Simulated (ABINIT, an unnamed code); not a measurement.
SnF4 (I4/mmm), treated twice.

```
Sn F
1.0
    -2.02500    2.02500    3.96500
     2.02500   -2.02500    3.96500
     2.02500    2.02500   -3.96500
Sn F
1 4
Direct
  0.00000 0.00000 0.00000
  0.23700 0.23700 0.00000
  0.76300 0.76300 0.00000
  0.50000 0.00000 0.50000
  0.00000 0.50000 0.50000
```

The cell and positions come from the Crystallography Open Database and are kept as given unless a step says otherwise.

The first (ABINIT, G0W0 on PBEsol, norm-conserving files, 4×4×4 mesh, 104 bands, screening to 141.5 eV, Godby-Needs plasmon pole) moved the gap on the mesh from 3.41 eV to 7.14 eV.

Q: What gap does the second give (unnamed code, G0W0 on PBEsol, PAW, 4×4×4 mesh, 100 bands, screening to 141.5 eV, contour deformation)?

6.98 eV, that is −0.16 eV from the first. The starting gaps already differ by +0.04 eV, and the corrections by −0.20 eV.

In the G0W0 run levels were corrected at 2 k points alone, so a gap called «on the mesh» is the least over those, and an edge elsewhere would be missed.

The many-body steps are scalar-relativistic: spin-orbit coupling is not in them.

Wall times in the study that this comes from, which may hold more runs than are used here (PBEsol, SnF4, 5 atoms), on shared hosts:

| program | run | k-mesh | cutoff | bands | empty bands | screening cutoff | frequencies | hardware | wall time |
| --- | --- | --- | --- | --- | --- | --- | --- | --- | --- |
| unnamed code | G0W0 | 4×4×4 | 420 eV | – | 79 | 141.5 eV | contour deformation | 8 threads of Arm Neoverse N1 | 16 s |

Each time is that of one step. Some steps read the files of earlier runs, which need not all be listed here.

[Paths, hosts, dates, memory and timing lines, banners, echoed tables and standing remarks are left out of the program output.]

[Logs are printed without paths, hosts, clocks, repeated set-up lines and the standing remarks that a program may print on its own settings, such as how far it seeks lower states.]

[Runs of the session that timed out or met a known fault of the program may be left out.]

[Hosts, paths, dates, database ids (printed as entryN), source tags and the programs' standing remarks are cut or masked in the printed files.]

[G0W0 gaps are taken among the corrected bands and points alone; a level outside them can change the order at an edge.]

[Where the unnamed code stands beside ABINIT at settings called matched, ABINIT's density can come from a denser mesh and the files from another edition; pairs whose starting gaps differed by over 0.03 eV were left out, so agreement reads better than it is.]
